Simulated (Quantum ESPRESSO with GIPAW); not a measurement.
# B5H9: which site gives which 11B line?

The values are calculated: DFT, PBEsol, plane-wave PAW (pslibrary 1.0.0 recipes), scalar-relativistic, GIPAW shieldings (Quantum ESPRESSO with GIPAW, a patched development version). To turn shieldings into shifts, lines fitted to measured solids are used. 11B: δ = (95.8 − σ), zero at BF3.Et2O, fitted to 4 measured values, from BN, Ca(BH4)2 and LiBH4, with a scatter of 2.2 ppm r.m.s., with σ taken with the shape term of a sphere (7.1 ppm here). Kinds of site that fitted badly were split off after the misses were seen, so the scatter is that of the points kept. Spans are on the shift scale.

```
B H
1.0
    -3.58000    3.58000    2.69000
     3.58000   -3.58000    2.69000
     3.58000    3.58000   -2.69000
B H
5 9
Direct
  0.15651 0.98056 0.17595
  0.98056 0.80461 0.82405
  0.80461 0.98056 0.82405
  0.98056 0.15651 0.17595
  0.77079 0.77079 0.00000
  0.28299 0.28299 0.26696
  0.28299 0.01603 0.00000
  0.01603 0.01603 0.73304
  0.01603 0.28299 0.00000
  0.54851 0.54851 0.00000
  0.29764 0.95585 0.34179
  0.95585 0.61407 0.65821
  0.61407 0.95585 0.65821
  0.95585 0.29764 0.34179
```

The cell is an entry of the Crystallography Open Database; it need not be the form that is stable at ambient conditions. The coordinates shown are those after relaxation (atoms relaxed).

The B sites:

| site | atom no. | atoms in cell | site symmetry | surroundings | bonds (Å) |
| --- | --- | --- | --- | --- | --- |
| B(1) | 1 | 4 | m | BH3B3 | 1.19 to 1.78 |
| B(2) | 5 | 1 | 4mm | BHB4 | 1.20 to 1.69 |

The lines to be assigned:

| line | δ_iso (ppm) | relative area | span (ppm) | skew |
| --- | --- | --- | --- | --- |
| A | -16.9 | 4 | 35.6 | 0.81 |
| B | -56.5 | 1 | 4.8 | -1.00 |

Q: Assign the lines to the sites.

The calculated assignment is A is B(1) (BH3B3); B is B(2) (BHB4). The areas settle A and B, whose multiplicities are unique. B(2) lies on an axis of order three or more, which demands an axial or isotropic tensor.

Measured cost of this study's runs, whether or not they are used above (PBEsol, B5H9, 14 atoms, k-mesh 4×4×4, cutoff 55 Ry), all on 4 MPI ranks of Intel Xeon Platinum 8175M at 2.50GHz (Skylake/Cascade Lake), shared host:

| program | run | wall time |
| --- | --- | --- |
| Quantum ESPRESSO's pw.x | SCF | 35 s |
| Quantum ESPRESSO's gipaw.x | NMR shieldings | 3 min |

Each time is that of one step. Some steps read the files of earlier runs, which need not all be listed here.

[Banner, clock, file and message-heading lines were taken out of the pw.x and gipaw.x logs.]

[Logs are printed without paths, hosts, clocks, repeated set-up lines and the standing remarks that a program may print on its own settings, such as how far it seeks lower states.]

[Hosts, paths, dates, database ids (printed as entryN), source tags and the programs' standing remarks are cut or masked in the printed files.]

[This study's Quantum ESPRESSO runs used a patched development version (8.0dev).]
